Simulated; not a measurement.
# F_O in ZrO2 (P2_1/c), charge +1, part 2 of 2

How does the lattice of ZrO2 (P2_1/c) respond to F_O at charge +1, and which states lie at the filling edge? The model is a cell of 96 host atoms with 1 O taken out and 1 F put in.

Plane-wave PAW DFT, r2SCAN; relaxation and single points of a defect supercell at fixed charge in a uniform background.

So far: Starting point; Geometry, r2SCAN.

**3. Single point**

Level of this step: plane-wave PAW DFT, r2SCAN; single point of a charged defect supercell on the structure relaxed with r2SCAN; PAW set soft_1.

The relaxed structure is kept and the sampling changed to a 2×2×2 shifted mesh. This run also reports how far each state near the gap is spread.

The sampling is now a 2×2×2 shifted mesh.

The input, qp1.point/input.yaml:

```yaml
crystal:
  checkpoint: "../qp1.relax.run"
  host: checkpoint
total_charge: 1
basis:
  ecutwfc: 500
  xc_grid: 2
hamiltonian:
  xc: r2scan
  pseudopotentials: { kind: paw, paw: { folder: soft_1 } }
kpoints:
  mp_grid: { grid: [2, 2, 2], shift: [0.5, 0.5, 0.5] }
scf:
  occupations: { method: fermi_dirac, width: 0.01 }
  max_iter: 80
output:
  forces: true
  eigenvalues: true
  charged_corrections:
    epsilon: [[5.41, 0.0, 0.17], [0.0, 5.46, 0.0], [0.17, 0.0, 5.06]]
    static_epsilon: [[24.57, 0.0, 1.56], [0.0, 22.75, 0.0], [1.56, 0.0, 17.9]]
    defect_position: [0.465398, 0.416844, 0.577988]
  eigenstates: { localisation: true }
  populations: true
  band_densities: [{ bands: [v1, v1] }, { bands: [c1, c1] }]
  write_density: true
  write_potential: true
  volumetric_format: npy
  elf: true
checkpoint:
  read: "../qp1.relax.run"
  write: "../qp1.point.run"
  compress: false
  write_wavefunctions: false
  write_every: 100000
```

The run is started by

```
$ dft run input.yaml --threads 4 --pin off --max-ram 15073MiB --backend cpu --events-out ev --progress --plain --runs-dir out
```

Numbers of over 12 decimals in the logs are rounded to 6 here.

Log:

```text
[...]
crystal.checkpoint: the structure is that of <dir>, a `relax` run, at its step 7: its result, under r2scan at a charge of 1 e; 96 atoms read, 0 with a starting moment; crystal.structure_sha256 for this input is
[...]
Crystal: 96 atoms, lattice volume = 1132.759 Å³
Basis set: ecut = 500 eV, 28759 PW (Γ), exchange–correlation on 160×160×160 points (8 copies of the dense FFT grid, shifted against one another)
Bands: 480, of which v1, the nominal top of the filled ones, is band 384 counted from 1 (383 counted from 0)
Symmetry: 1 space group operations
[...]
k-points: 4 of 8 (time reversal used)
[...]
Stability of the state it starts from, as read at its close in the unpolarized treatment: not read negative (Ritz values of 1 − χ₀K, real part plus size of imaginary part, from 1.0 to 1.8, by its mixing steps under no symmetry)
[...]
SCF iter   4: F=-171078.358622 eV  HF=-171078.358622 eV  |F-HF|=8.91e-9  |Δ(HF+E_count)|=  3.49e-10  Δρ=1.72e-6  dr2=1.95e-8  dr2_τ=2.12e-9  ethr=1.30e-11  ⟨swp⟩=10.2  Hψ=12289  notcnv=0
SCF 1 converged in 4 iterations: F = -171078.358622 eV  dr2 = 1.95e-8
[...]
SCF converged after 4 iterations
Free energy (F): -171078.358622 eV
[...]
Internal energy: -171078.358622 eV  (E = F + TS)
E sigma→0 (E₀):  -171078.358622 eV
Fermi energy:    12.103774 eV
[...]
--- Forces (eV/Å), atoms counted from 1 ---
  atom   1  Zr     0.00253690     0.00051756    -0.00248744
  atom   2  Zr    -0.00275039     0.00098730     0.00501026
  [... 7 atoms left out ...]
  atom  10  O     -0.00085574     0.00314842    -0.00371131
  atom  11  O     -0.00443850    -0.00204102     0.00001127
  [... 2 atoms left out ...]
  atom  14  Zr    -0.00264379     0.00188709    -0.00019837
  [... 8 atoms left out ...]
  atom  23  O     -0.00366947    -0.00305993     0.00030141
  atom  24  F     -0.00045590    -0.00378593     0.00036445
  [... 41 atoms left out ...]
  atom  66  O      0.00225569     0.00219298    -0.00145935
  [... 10 atoms left out ...]
  atom  77  O     -0.00342681     0.00404853     0.00014276
  [... 10 atoms left out ...]
  atom  88  Zr     0.00075157    -0.00411715     0.00618072
  [... 1 atom left out ...]
  atom  90  O      0.00386073     0.00257571    -0.00118421
  [... 6 atoms left out ...]
  max |Σ_I F_I| component: 7.93e-4 eV/Å
[...]
F Makov-Payne    = n/a  (the rows are of the electrons' constant alone; dft place-levels tells what screens the charge)
[...]
--- Band table (eV) ---
[...]
[... further k-points left out ...]
--- Löwdin populations: 96 sites ---
  site symbol       q [e]
     0     Zr     10.4195
     1     Zr     10.4342
  [... 7 atoms left out ...]
     9      O      6.7594
    10      O      6.7080
  [... 2 atoms left out ...]
    13     Zr     10.4067
  [... 8 atoms left out ...]
    22      O      6.7053
    23      F      7.4677
  [... 41 atoms left out ...]
    65      O      6.7053
  [... 10 atoms left out ...]
    76      O      6.7130
  [... 10 atoms left out ...]
    87     Zr     10.4249
  [... 1 atom left out ...]
    89      O      6.7027
  [... 6 atoms left out ...]
  spilling = 0.004116 (of n_electrons = 768.000000)
--- Band densities, each state counted as filled ---
  window                                       electrons  max residual (eV)  cut levels
  bands: [v1, v1]                               2.000000             3.4e-9           0
  bands: [c1, c1]                               2.000000             1.0e-4           0
```

The job ended after 4.5 min (4 threads of Arm Neoverse V2, shared host; peak memory 11 GiB).

Reading the cycles: dr2 is the Hartree energy of the density residual (eV), the measure of convergence; HF is the Harris–Foulkes estimate of the energy, which meets the free energy F at convergence.

Under r2SCAN at a 2×2×2 shifted mesh the largest force component on this structure is 0.01 eV/Å.

States next to the filling edge at the first k-point, on the run's own zero (eigenstates.tsv). The participation number counts the atoms that a state is spread over, of 96; bands count from 0.

```csv
spin,band,energy (eV),occupation,participation,largest share on,share
both,378,9.569,2.00,42.1,O89,0.05
both,379,9.610,2.00,44.9,O30,0.04
both,380,9.680,2.00,63.5,O35,0.02
both,381,9.716,2.00,39.6,O47,0.04
both,382,9.874,2.00,19.3,O54,0.08
both,383,9.925,2.00,21.3,O84,0.06
both,384,14.291,0.00,58.8,Zr14,0.04
both,385,14.404,0.00,61.9,Zr49,0.03
both,386,14.495,0.00,63.4,Zr64,0.03
both,387,14.608,0.00,53.0,Zr3,0.04
both,388,14.631,0.00,43.3,Zr14,0.06
```

Under r2SCAN at the first k-point of a 2×2×2 shifted mesh, the highest filled state is spread over 21 of 96 atoms, and the lowest empty one, 4.37 eV above it, is spread over 59 of 96 atoms.

Löwdin populations of the atoms near the centre, and their excess over far atoms of the same element, which can also hold differences between inequivalent host sites (the log counts sites from 0):

```csv
atom,distance from the centre (Å),electrons,excess
F24,0.06,7.468,-
Zr14,2.19,10.407,-0.029
Zr88,2.20,10.425,-0.010
Zr1,2.24,10.419,-0.016
O10,2.45,6.759,0.041
O77,2.54,6.713,-0.006
O23,2.75,6.705,-0.014
O11,2.77,6.708,-0.011
```

Smooth density of the highest filled band in the ab plane at fractional z = 0.578, through the centre, with atoms of Zr and F and O within 0.45 Å of it.

Ten steps, logarithmic in the rise over the least value, from '_' (0.00 Å⁻³) to '@' (0.11 Å⁻³), each cell a mean:
```
--______________________..::..__________________..--**%%##
++--..__________________::==::..________________..--**@@@@
%%==::____________________----..__________________..::**@@
++--..____________________....______________________..==**
..__________________________________________________....::
......____________________________________________________
::--::..________________________________________________..
----::..________________________________________________..
......______________________________________....__________
__________________________________________________________
______________________________________________________..__
::________________________________________________::--====
--______________________________________________..--**%%%%
**--..__________________________________________..--**@@@@
%%++::____________________________________________..::**@@
++--..______________________________________________..==**
::..________________________________________________..::::
......____________________________________________________
----::..________________________________________________..
------..________________________________________________..
......______________________________________....__________
__________________________________________________________
__________________________________________________________
::________________________________________________..--==--
```
Columns run along a (10.3 Å), rows up along b (10.5 Å). Atoms in or near the plane, at fractional coordinates: Zr at (0.14, 0.02), F at (0.47, 0.42), Zr at (0.14, 0.52), O at (0.47, 0.92), Zr at (0.64, 0.02), O at (0.97, 0.42), Zr at (0.65, 0.53), O at (0.96, 0.92).

Smooth density of the lowest empty band in the ab plane at fractional z = 0.578, through the centre, with atoms of Zr and F and O within 0.45 Å of it.

Ten steps, logarithmic in the rise over the least value, from '0' (0.00 × 1e-2 Å⁻³) to '9' (2.25 × 1e-2 Å⁻³), each cell a mean:
```
23698675432123324886765322233
34788433443234435785233443344
33565312455322434554113454214
11233101466423202332102565333
20123333345565310223333256664
20134455525675310234455436765
10245555435543201355554245433
00356653246520002567641355310
01478752234310002688741222100
33489742101000244589732000002
57778775300002468878875310023
57778997420002468888997521024
33798676431112223798666542134
34798423333234324798424543344
34566412455312423565313564213
11344312576323201232113565343
20234433466565300122223356775
20245555425776300233444337875
20245665425544201344443245554
00456653245410002455531355311
01478741244310002577531233100
33489731101001233688532000001
56777764200012467777653100013
56777996410013457778985310023
```
Columns run along a (10.3 Å), rows up along b (10.5 Å). Atoms in or near the plane, at fractional coordinates: Zr at (0.14, 0.02), F at (0.47, 0.42), Zr at (0.14, 0.52), O at (0.47, 0.92), Zr at (0.64, 0.02), O at (0.97, 0.42), Zr at (0.65, 0.53), O at (0.96, 0.92).

Electrostatic potential energy in the ab plane at fractional z = 0.578, through the centre, with atoms of Zr and F and O within 0.45 Å of it. With pseudopotentials it is smooth inside the atoms' cores, unlike the true potential.

Values in eV, 13 rows by 16 columns, each cell a mean:
```
 -4 -13 -22  -1  12  15   7 -18  -4 -11 -21  -1  12  15   6 -20
  3  13  12  13  11   8   3 -17   2  14  12  13  11   7   2 -16
 16  16  16  13   2 -20 -11   9  16  16  16  13   2 -20 -12   9
 16  16  15  13   5 -12  -6  10  16  16  15  13   5 -10  -4  11
 14  10   7  11   7   9  13  15  15  10   5   9   6   9  13  15
  8 -21 -32  -8  10  15  16  15  10 -18 -35 -17   9  14  16  15
  3 -27 -37 -13  11  15  14   3   5 -20 -36 -19   9  15  14   3
 -7   6   1   9  13  13   3 -31 -11   8   4   9  12  13   1 -29
 13  16  15  14   8   0   4   3  12  16  15  14   7  -5  -1   3
 16  16  15  12  -1 -21  -9  10  16  16  15  13   0 -24 -15   9
 15  15  13  13   7   1   6  14  15  15  13  13   8   3   6  13
 12  -2 -10   5   6  12  15  16  12  -3 -11   4   8  13  15  16
  4 -33 -40 -16  11  15  16  15   4 -33 -40 -17  11  15  16  15
```
Columns run along a (10.3 Å; values clipped at the 3rd and 97th percentile), rows up along b (10.5 Å). Atoms in or near the plane, at fractional coordinates: Zr at (0.14, 0.02), F at (0.47, 0.42), Zr at (0.14, 0.52), O at (0.47, 0.92), Zr at (0.64, 0.02), O at (0.97, 0.42), Zr at (0.65, 0.53), O at (0.96, 0.92).

From the caveats of place-levels on the r2SCAN run of this state at a 2×2×2 shifted mesh, each cut to its opening words:

- charge +1: it parts from the run at its places by a charge that spreads by about 4.8 Å along one vector (1.8 Å or more is wide), by its potential at epsilon [[5.41, 0, [...]

**4. Summary of results**

| Quantity | Value |
| --- | --- |
| charge | +1 |
| total moment | none, the run has no spin polarisation |
| energy gained in the first finished relaxation of this state as set up | 2.49 eV, from the randomly displaced start |
| largest displacement from the ideal sites | 0.14 Å |
| neighbours of F24 | Zr 2.17, Zr 2.20, Zr 2.30, O 2.50, O 2.56, O 2.72, O 2.78 Å |
| move of F24 off its site | 0.06 Å |
| highest filled state at the first k-point | spread over 21 of 96 atoms |
| lowest empty state at the first k-point | 4.37 eV above it, spread over 59 of 96 atoms |

In words: At charge +1 the cell relaxes by 2.49 eV from its start (a figure that depends in part on that start) in its first finished relaxation; after the last one (r2SCAN) atoms stand up to 0.14 Å from the ideal sites; at the first k-point the highest filled state is spread over 21 of 96 atoms and the lowest empty one lies 4.37 eV above it. place-levels (r2SCAN) holds charge +1 at 0 μB, and puts (+1/0) at 4.16 eV above the valence top, with a gap of 4.16 eV. The energy fell by 2.491 eV from the randomly displaced start; against the sites as typed, Zr88 ends farthest off, by 0.14 Å, once the mean shift is taken out. Against a neutral run at the same places, place-levels reads the difference in charge as wide (4.80 Å where it is widest against the cell, wide from 1.76 Å); the carrier so read can be that of either run. Limits: r2SCAN makes the gap too small and tends to spread out bound carriers.

[Logs are printed without paths, hosts, clocks, repeated set-up lines and the standing remarks that a program may print on its own settings, such as how far it seeks lower states.]

[Hosts, paths, dates, database ids (printed as entryN), source tags and the programs' standing remarks are cut or masked in the printed files.]

[A defect's name tells the site on which it was built; relaxed atoms can leave that site.]

[For some hosts the program warned that the k-mesh of the response run may be too coarse for force constants and the static dielectric constant; such warnings are not shown here.]
